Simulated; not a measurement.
**Monolayer T-PtSe2, strain -1 %: surface electronic structure**

The cell holds 3 atoms: 2 Se and 1 Pt. Its edges and angles: a = 3.687 Å, b = 3.687 Å, c = 17.531 Å, α = 90.0°, β = 90.0°, γ = 120.0°. It derives from PtSe2. How the cell was made: sheets cut from a layered crystal; 1 sheet; biaxial strain (%): -1.; then relaxed. Regions: L1, 1 atom (1 Se); L2, 1 atom (1 Pt); L3, 1 atom (1 Se). Vacuum lies along c.

- method: DFT, PBEsol, plane-wave PAW, scalar-relativistic; PAW set soft_1
- program: unnamed code
- settings of one run: cutoff 420 eV, 12×12×1 k-mesh, Fermi-Dirac occupations, smearing width 0.02 eV, photon energies (21.2, 60, 1486.7, 5414.7, 8047.8) eV, gaussian fwhm 0.35 eV, lorentzian fwhm at zero 0.05 eV, lorentzian slope 0.03 eV per eV, sample temperature 20 K, light unpolarised, analyser angle 54.7 deg from the beam (unpolarised) or the polarisation (linear), emission gaussian fwhm 0.3 eV, emission angle 45 deg from the normal, DOS method Gaussian, spectral half width 0.15 eV, supercell matrix ([1, 0, 0], [0, 1, 0], [0, 0, 1]), primitive lattice ([3.68676, 0.0, 0.0], [-1.84338, 3.192828, 0.0], [0.0, 0.0, 17.531]) Å, paw, PAW set soft 1
- cost: 3 runs, 12 s in all on 4 threads of Intel Xeon Platinum 8375C at 2.90GHz (Ice Lake), shared host (the runs of this entry)
- notes: Spin–orbit coupling is left out, which matters for the heavy atoms here. The affinity uses the Kohn–Sham gap, which is too small, so the true affinity is lower and the true ionisation potential usually higher.
- ionisation potential: 5.71 eV
- electron affinity (Kohn–Sham): 4.32 eV

The valence top of monolayer T-PtSe2, strain -1 % lies 5.71 eV below the vacuum and the lowest empty level 4.32 eV. The gap on the path is indirect, from a point between K and Γ to a point between Γ and M.

[Hosts, paths, dates, database ids (printed as entryN), source tags and the programs' standing remarks are cut or masked in the printed files.]

[Maps of the electrostatic potential energy from the program leave out the sawtooth potential of an applied field or a dipole correction, so their vacuum need not be flat; work functions include it.]
